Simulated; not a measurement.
# BeH2 (Ibam): the host for defect calculations, part 3 of 4

Aim: the runs on the perfect crystal BeH2 (Ibam) that a defect calculation needs first.

Plane-wave PAW DFT, PBEsol; relaxation of the host's cell and atoms; PAW set soft_1 (the session's first sound run).

So far. Step 3 (Dielectric tensors of the host): The principal values of the electronic dielectric tensor are 3.59, 3.63 and 3.74. The principal values of the static dielectric tensor are 4.37, 5.16 and 5.26.

## 6. Defect free supercell relaxed from its symmetric sites

This cell, the one that will hold the defects, is built from the relaxed host. Its coarser k-points can move the atoms a little, so it is relaxed from the symmetric sites, as the reference for the test of stability.

This step: plane-wave PAW DFT, PBEsol; relaxation of the defect-free supercell from its symmetric sites; PAW set soft_1.

The input, pristine.symmetric/input.yaml:

```yaml
crystal:
  lattice:
    - [0.0, 8.7565832749, 7.537340616]
    - [3.9929348487, 0.0, 7.537340616]
    - [3.9929348487, 8.7565832749, 0.0]
  atoms:
    - { symbol: Be, position: [0.125, 0.625, 0.375] }
    - { symbol: Be, position: [0.375, 0.875, 0.625] }
    - { symbol: Be, position: [0.625, 0.125, 0.875] }
    - { symbol: Be, position: [0.875, 0.375, 0.125] }
    - { symbol: Be, position: [0.125, 0.625, 0.875] }
    - { symbol: Be, position: [0.375, 0.875, 0.125] }
    - { symbol: Be, position: [0.625, 0.125, 0.375] }
    - { symbol: Be, position: [0.875, 0.375, 0.625] }
    - { symbol: Be, position: [0.0246874867, 0.4753125133, 0.6434064824] }
    - { symbol: Be, position: [0.2746874867, 0.7253125133, 0.8934064824] }
    - { symbol: Be, position: [0.5246874867, 0.9753125133, 0.1434064824] }
    - { symbol: Be, position: [0.7746874867, 0.2253125133, 0.3934064824] }
    - { symbol: Be, position: [0.1434064824, 0.3565935176, 0.0246874867] }
    - { symbol: Be, position: [0.3934064824, 0.6065935176, 0.2746874867] }
    - { symbol: Be, position: [0.6434064824, 0.8565935176, 0.5246874867] }
    - { symbol: Be, position: [0.8934064824, 0.1065935176, 0.7746874867] }
    - { symbol: Be, position: [0.1065935176, 0.8934064824, 0.2253125133] }
    - { symbol: Be, position: [0.3565935176, 0.1434064824, 0.4753125133] }
    - { symbol: Be, position: [0.6065935176, 0.3934064824, 0.7253125133] }
    - { symbol: Be, position: [0.8565935176, 0.6434064824, 0.9753125133] }
    - { symbol: Be, position: [0.2253125133, 0.7746874867, 0.6065935176] }
    - { symbol: Be, position: [0.4753125133, 0.0246874867, 0.8565935176] }
    - { symbol: Be, position: [0.7253125133, 0.2746874867, 0.1065935176] }
    - { symbol: Be, position: [0.9753125133, 0.5246874867, 0.3565935176] }
    - { symbol: H, position: [0.1618884366, 0.9921120373, 0.2485581846] }
    - { symbol: H, position: [0.4118884366, 0.2421120373, 0.4985581846] }
    - { symbol: H, position: [0.6618884366, 0.4921120373, 0.7485581846] }
    - { symbol: H, position: [0.9118884366, 0.7421120373, 0.9985581846] }
    - { symbol: H, position: [0.0078879627, 0.8381115634, 0.4025586585] }
    - { symbol: H, position: [0.2578879627, 0.0881115634, 0.6525586585] }
    - { symbol: H, position: [0.5078879627, 0.3381115634, 0.9025586585] }
    - { symbol: H, position: [0.7578879627, 0.5881115634, 0.1525586585] }
    - { symbol: H, position: [0.2485581846, 0.5974413415, 0.6618884366] }
    - { symbol: H, position: [0.4985581846, 0.8474413415, 0.9118884366] }
    - { symbol: H, position: [0.7485581846, 0.0974413415, 0.1618884366] }
    - { symbol: H, position: [0.9985581846, 0.3474413415, 0.4118884366] }
    - { symbol: H, position: [0.0974413415, 0.7485581846, 0.9921120373] }
    - { symbol: H, position: [0.3474413415, 0.9985581846, 0.2421120373] }
    - { symbol: H, position: [0.5974413415, 0.2485581846, 0.4921120373] }
    - { symbol: H, position: [0.8474413415, 0.4985581846, 0.7421120373] }
    - { symbol: H, position: [0.2195513541, 0.7804486459, 0.4606992286] }
    - { symbol: H, position: [0.4695513541, 0.0304486459, 0.7106992286] }
    - { symbol: H, position: [0.7195513541, 0.2804486459, 0.9606992286] }
    - { symbol: H, position: [0.9695513541, 0.5304486459, 0.2106992286] }
    - { symbol: H, position: [0.2106992286, 0.2893007714, 0.4695513541] }
    - { symbol: H, position: [0.4606992286, 0.5393007714, 0.7195513541] }
    - { symbol: H, position: [0.7106992286, 0.7893007714, 0.9695513541] }
    - { symbol: H, position: [0.9606992286, 0.0393007714, 0.2195513541] }
    - { symbol: H, position: [0.0304486459, 0.4695513541, 0.7893007714] }
    - { symbol: H, position: [0.2804486459, 0.7195513541, 0.0393007714] }
    - { symbol: H, position: [0.5304486459, 0.9695513541, 0.2893007714] }
    - { symbol: H, position: [0.7804486459, 0.2195513541, 0.5393007714] }
    - { symbol: H, position: [0.0393007714, 0.9606992286, 0.7804486459] }
    - { symbol: H, position: [0.2893007714, 0.2106992286, 0.0304486459] }
    - { symbol: H, position: [0.5393007714, 0.4606992286, 0.2804486459] }
    - { symbol: H, position: [0.7893007714, 0.7106992286, 0.5304486459] }
    - { symbol: H, position: [0.1525586585, 0.5014418154, 0.2578879627] }
    - { symbol: H, position: [0.4025586585, 0.7514418154, 0.5078879627] }
    - { symbol: H, position: [0.6525586585, 0.0014418154, 0.7578879627] }
    - { symbol: H, position: [0.9025586585, 0.2514418154, 0.0078879627] }
    - { symbol: H, position: [0.0014418154, 0.6525586585, 0.5881115634] }
    - { symbol: H, position: [0.2514418154, 0.9025586585, 0.8381115634] }
    - { symbol: H, position: [0.5014418154, 0.1525586585, 0.0881115634] }
    - { symbol: H, position: [0.7514418154, 0.4025586585, 0.3381115634] }
    - { symbol: H, position: [0.2421120373, 0.4118884366, 0.8474413415] }
    - { symbol: H, position: [0.4921120373, 0.6618884366, 0.0974413415] }
    - { symbol: H, position: [0.7421120373, 0.9118884366, 0.3474413415] }
    - { symbol: H, position: [0.9921120373, 0.1618884366, 0.5974413415] }
    - { symbol: H, position: [0.0881115634, 0.2578879627, 0.0014418154] }
    - { symbol: H, position: [0.3381115634, 0.5078879627, 0.2514418154] }
    - { symbol: H, position: [0.5881115634, 0.7578879627, 0.5014418154] }
    - { symbol: H, position: [0.8381115634, 0.0078879627, 0.7514418154] }
basis:
  ecutwfc: 420
  xc_grid: 2
hamiltonian:
  xc: pbesol
  pseudopotentials: { kind: paw, paw: { folder: soft_1 }, xc_functional: pbe }
kpoints:
  mp_grid: { grid: [1, 1, 1] }
scf:
  occupations: { method: fermi_dirac, width: 0.01 }
  max_iter: 80
output:
  forces: true
relax:
  f_tol: 0.01
  max_steps: 60
  escape_saddle: false
checkpoint:
  write: "../pristine.symmetric.run"
  compress: false
  write_wavefunctions: false
  write_every: 100000
```

Started as:

```
dft run input.yaml --threads 4 --pin off --max-ram 15073MiB --backend cpu --events-out ev --progress --plain --runs-dir out
```

Numbers of over 12 decimals in the logs are rounded to 6 here.

The log of the run:

```text
[...]
Crystal: 72 atoms, lattice volume = 527.078 Å³
Basis set: ecut = 420 eV, 10297 PW (Γ), exchange–correlation on 160×120×144 points (8 copies of the dense FFT grid, shifted against one another)
Bands: 120, of which v1, the nominal top of the filled ones, is band 48 counted from 1 (47 counted from 0)
Symmetry: 32 space group operations
[...]
k-points: 1
[...]
SCF iter   1: F=—  HF=-2932.975724 eV  |F-HF|=—  |Δ(HF+E_count)|=         —  Δρ=8.69e-2  dr2=3.42e1  ethr=3.10e-3  ⟨swp⟩=8.0  Hψ=818  notcnv=0  defer=3
[...]
SCF iter   6: F=-2921.002991 eV  HF=-2921.002989 eV  |F-HF|=2.94e-6  |Δ(HF+E_count)|=   6.59e-5  Δρ=2.00e-5  dr2=2.13e-6  ethr=2.60e-9  ⟨swp⟩=4.0  Hψ=268  notcnv=0
SCF 1 converged in 6 iterations: F = -2921.002991 eV  dr2 = 2.13e-6
[...]
relax step   1: F+E_penalty+E_count = -2921.00299147 eV  Δ(F+E_penalty+E_count) = +0.000e0 eV  max|allowed force component| = 1.754e-1 eV/Å  Δτ_max = 0.0000 Å  (6 SCF iters, dr2 threshold 2.50e-6 eV, accepted)
[...]
relax step   2: F+E_penalty+E_count = -2921.03676594 eV  Δ(F+E_penalty+E_count) = -3.377e-2 eV  max|allowed force component| = 8.041e-2 eV/Å  Δτ_max = 0.0190 Å  (5 SCF iters, dr2 threshold 1.92e-6 eV, accepted)
relax step   3: F+E_penalty+E_count = -2921.04415706 eV  Δ(F+E_penalty+E_count) = -7.391e-3 eV  max|allowed force component| = 8.354e-3 eV/Å  Δτ_max = 0.0083 Å  (5 SCF iters, dr2 threshold 4.04e-7 eV, accepted)
[...]
SCF iter   2: F=-2921.044157 eV  HF=-2921.044157 eV  |F-HF|=1.27e-9  |Δ(HF+E_count)|=   4.25e-5  Δρ=3.80e-7  dr2=1.20e-9  ethr=4.28e-12  ⟨swp⟩=3.0  Hψ=220  notcnv=0
SCF 4 converged in 2 iterations: F = -2921.044157 eV  dr2 = 1.20e-9
relax step   4: F+E_penalty+E_count = -2921.04415706 eV  Δ(F+E_penalty+E_count) = -5.339e-10 eV  max|allowed force component| = 8.357e-3 eV/Å  Δτ_max = 0.0000 Å  (2 SCF iters, accepted)
SCF converged after 2 iterations
Free energy (F): -2921.044157 eV
[...]
Internal energy: -2921.044157 eV  (E = F + TS)
E sigma→0 (E₀):  -2921.044157 eV
Fermi energy:    1.507670 eV
[...]
--- Forces (eV/Å), atoms counted from 1 ---
  atom   1  Be    -0.00000000    -0.00000000    -0.00000000
  atom   2  Be     0.00000000     0.00000000    -0.00000000
  atom   3  Be     0.00000000     0.00000000    -0.00000000
  atom   4  Be     0.00000000    -0.00000000    -0.00000000
  atom   5  Be     0.00000000    -0.00000000    -0.00000000
  atom   6  Be    -0.00000000     0.00000000     0.00000000
  atom   7  Be    -0.00000000    -0.00000000    -0.00000000
  atom   8  Be    -0.00000000    -0.00000000     0.00000000
  atom   9  Be     0.00724076    -0.00189571     0.00000000
  atom  10  Be     0.00724076    -0.00189571     0.00000000
  atom  11  Be     0.00724076    -0.00189571     0.00000000
  atom  12  Be     0.00724076    -0.00189571     0.00000000
  atom  13  Be    -0.00724076    -0.00189571    -0.00000000
  atom  14  Be    -0.00724076    -0.00189571    -0.00000000
  atom  15  Be    -0.00724076    -0.00189571    -0.00000000
  atom  16  Be    -0.00724076    -0.00189571    -0.00000000
  atom  17  Be     0.00724076     0.00189571     0.00000000
  atom  18  Be     0.00724076     0.00189571     0.00000000
  atom  19  Be     0.00724076     0.00189571     0.00000000
  atom  20  Be     0.00724076     0.00189571     0.00000000
  atom  21  Be    -0.00724076     0.00189571    -0.00000000
  atom  22  Be    -0.00724076     0.00189571    -0.00000000
  atom  23  Be    -0.00724076     0.00189571    -0.00000000
  atom  24  Be    -0.00724076     0.00189571    -0.00000000
  atom  25  H      0.00034136    -0.00080712    -0.00193666
  atom  26  H      0.00034136    -0.00080712    -0.00193666
  atom  27  H      0.00034136    -0.00080712    -0.00193666
  atom  28  H      0.00034136    -0.00080712    -0.00193666
  atom  29  H      0.00034136    -0.00080712     0.00193666
  atom  30  H      0.00034136    -0.00080712     0.00193666
  atom  31  H      0.00034136    -0.00080712     0.00193666
  atom  32  H      0.00034136    -0.00080712     0.00193666
  atom  33  H     -0.00034136    -0.00080712     0.00193666
  atom  34  H     -0.00034136    -0.00080712     0.00193666
  atom  35  H     -0.00034136    -0.00080712     0.00193666
  atom  36  H     -0.00034136    -0.00080712     0.00193666
  atom  37  H      0.00034136     0.00080712     0.00193666
  atom  38  H      0.00034136     0.00080712     0.00193666
  atom  39  H      0.00034136     0.00080712     0.00193666
  atom  40  H      0.00034136     0.00080712     0.00193666
[...]
atom  61  H      0.00034136     0.00080712    -0.00193666
  atom  62  H      0.00034136     0.00080712    -0.00193666
  atom  63  H      0.00034136     0.00080712    -0.00193666
  atom  64  H      0.00034136     0.00080712    -0.00193666
  atom  65  H     -0.00034136     0.00080712    -0.00193666
  atom  66  H     -0.00034136     0.00080712    -0.00193666
  atom  67  H     -0.00034136     0.00080712    -0.00193666
  atom  68  H     -0.00034136     0.00080712    -0.00193666
  atom  69  H     -0.00034136     0.00080712     0.00193666
  atom  70  H     -0.00034136     0.00080712     0.00193666
  atom  71  H     -0.00034136     0.00080712     0.00193666
  atom  72  H     -0.00034136     0.00080712     0.00193666
  max |Σ_I F_I| component: 1.79e-17 eV/Å
--- Relaxed structure (4 steps of the walk, 4 accepted, 0 SCFs on fresh bases) ---
  F+E_penalty+E_count = -2921.04415706 eV   max|allowed force component| = 8.357e-3 eV/Å
  atoms:
    - { symbol: Be, position: [0.125000, 0.625000, 0.375000] }
    - { symbol: Be, position: [0.375000, 0.875000, 0.625000] }
    - { symbol: Be, position: [0.625000, 0.125000, 0.875000] }
    - { symbol: Be, position: [0.875000, 0.375000, 0.125000] }
    - { symbol: Be, position: [0.125000, 0.625000, 0.875000] }
    - { symbol: Be, position: [0.375000, 0.875000, 0.125000] }
    - { symbol: Be, position: [0.625000, 0.125000, 0.375000] }
    - { symbol: Be, position: [0.875000, 0.375000, 0.625000] }
    - { symbol: Be, position: [0.027490, 0.472510, 0.640311] }
    - { symbol: Be, position: [0.277490, 0.722510, 0.890311] }
    - { symbol: Be, position: [0.527490, 0.972510, 0.140311] }
    - { symbol: Be, position: [0.777490, 0.222510, 0.390311] }
    - { symbol: Be, position: [0.140311, 0.359689, 0.027490] }
    - { symbol: Be, position: [0.390311, 0.609689, 0.277490] }
    - { symbol: Be, position: [0.640311, 0.859689, 0.527490] }
    - { symbol: Be, position: [0.890311, 0.109689, 0.777490] }
    - { symbol: Be, position: [0.109689, 0.890311, 0.222510] }
    - { symbol: Be, position: [0.359689, 0.140311, 0.472510] }
    - { symbol: Be, position: [0.609689, 0.390311, 0.722510] }
    - { symbol: Be, position: [0.859689, 0.640311, 0.972510] }
    - { symbol: Be, position: [0.222510, 0.777490, 0.609689] }
    - { symbol: Be, position: [0.472510, 0.027490, 0.859689] }
    - { symbol: Be, position: [0.722510, 0.277490, 0.109689] }
    - { symbol: Be, position: [0.972510, 0.527490, 0.359689] }
    - { symbol: H, position: [0.162952, 0.990509, 0.246951] }
    - { symbol: H, position: [0.412952, 0.240509, 0.496951] }
    - { symbol: H, position: [0.662952, 0.490509, 0.746951] }
    - { symbol: H, position: [0.912952, 0.740509, 0.996951] }
    - { symbol: H, position: [0.009491, 0.837048, 0.400411] }
    - { symbol: H, position: [0.259491, 0.087048, 0.650411] }
    - { symbol: H, position: [0.509491, 0.337048, 0.900411] }
    - { symbol: H, position: [0.759491, 0.587048, 0.150411] }
    - { symbol: H, position: [0.246951, 0.599589, 0.662952] }
    - { symbol: H, position: [0.496951, 0.849589, 0.912952] }
    - { symbol: H, position: [0.746951, 0.099589, 0.162952] }
    - { symbol: H, position: [0.996951, 0.349589, 0.412952] }
    - { symbol: H, position: [0.099589, 0.746951, 0.990509] }
    - { symbol: H, position: [0.349589, 0.996951, 0.240509] }
    - { symbol: H, position: [0.599589, 0.246951, 0.490509] }
    - { symbol: H, position: [0.849589, 0.496951, 0.740509] }
    - { symbol: H, position: [0.219894, 0.780106, 0.461520] }
    - { symbol: H, position: [0.469894, 0.030106, 0.711520] }
    - { symbol: H, position: [0.719894, 0.280106, 0.961520] }
    - { symbol: H, position: [0.969894, 0.530106, 0.211520] }
    - { symbol: H, position: [0.211520, 0.288480, 0.469894] }
    - { symbol: H, position: [0.461520, 0.538480, 0.719894] }
    - { symbol: H, position: [0.711520, 0.788480, 0.969894] }
    - { symbol: H, position: [0.961520, 0.038480, 0.219894] }
    - { symbol: H, position: [0.030106, 0.469894, 0.788480] }
    - { symbol: H, position: [0.280106, 0.719894, 0.038480] }
    - { symbol: H, position: [0.530106, 0.969894, 0.288480] }
    - { symbol: H, position: [0.780106, 0.219894, 0.538480] }
    - { symbol: H, position: [0.038480, 0.961520, 0.780106] }
    - { symbol: H, position: [0.288480, 0.211520, 0.030106] }
    - { symbol: H, position: [0.538480, 0.461520, 0.280106] }
    - { symbol: H, position: [0.788480, 0.711520, 0.530106] }
    - { symbol: H, position: [0.150411, 0.503049, 0.259491] }
    - { symbol: H, position: [0.400411, 0.753049, 0.509491] }
    - { symbol: H, position: [0.650411, 0.003049, 0.759491] }
    - { symbol: H, position: [0.900411, 0.253049, 0.009491] }
    - { symbol: H, position: [0.003049, 0.650411, 0.587048] }
    - { symbol: H, position: [0.253049, 0.900411, 0.837048] }
    - { symbol: H, position: [0.503049, 0.150411, 0.087048] }
    - { symbol: H, position: [0.753049, 0.400411, 0.337048] }
    - { symbol: H, position: [0.240509, 0.412952, 0.849589] }
    - { symbol: H, position: [0.490509, 0.662952, 0.099589] }
    - { symbol: H, position: [0.740509, 0.912952, 0.349589] }
    - { symbol: H, position: [0.990509, 0.162952, 0.599589] }
    - { symbol: H, position: [0.087048, 0.259491, 0.003049] }
    - { symbol: H, position: [0.337048, 0.509491, 0.253049] }
    - { symbol: H, position: [0.587048, 0.759491, 0.503049] }
    - { symbol: H, position: [0.837048, 0.009491, 0.753049] }
```

Elapsed: 5 s, on 4 threads of Arm Neoverse V1, shared host; peak memory 0.6 GiB.

Relaxation path:

| step | energy less that of the first step (eV) | largest force component (eV/Å) |
| --- | --- | --- |
| 1 | 0.0000 | 0.1754 |
| 2 | -0.0338 | 0.0804 |
| 3 | -0.0412 | 0.0084 |
| 4 | -0.0412 | 0.0084 |

Forces are held to the 32 operations that the run works with; a distortion that breaks them can't arise in this run.

The atoms that moved most (Å):

| atom | dx | dy | dz | length |
| --- | --- | --- | --- | --- |
| Be20 | -0.024 | 0.003 | 0.000 | 0.024 |
| Be9 | -0.024 | -0.003 | 0.000 | 0.024 |
| Be22 | 0.024 | 0.003 | 0.000 | 0.024 |
| Be24 | 0.024 | 0.003 | 0.000 | 0.024 |
| Be12 | -0.024 | -0.003 | 0.000 | 0.024 |
| Be18 | -0.024 | 0.003 | 0.000 | 0.024 |
| Be16 | 0.024 | -0.003 | 0.000 | 0.024 |
| Be15 | 0.024 | -0.003 | 0.000 | 0.024 |

The relaxation ends 0.6 meV an atom lower, with a largest force component of 0.0084 eV/Å.

[end of part 3 of 4]

[Logs are printed without paths, hosts, clocks, repeated set-up lines and the standing remarks that a program may print on its own settings, such as how far it seeks lower states.]

[Hosts, paths, dates, database ids (printed as entryN), source tags and the programs' standing remarks are cut or masked in the printed files.]

[Runs of the host that timed out are not shown.]

[For some hosts the program warned that the k-mesh of the response run may be too coarse for force constants and the static dielectric constant; such warnings are not always shown.]
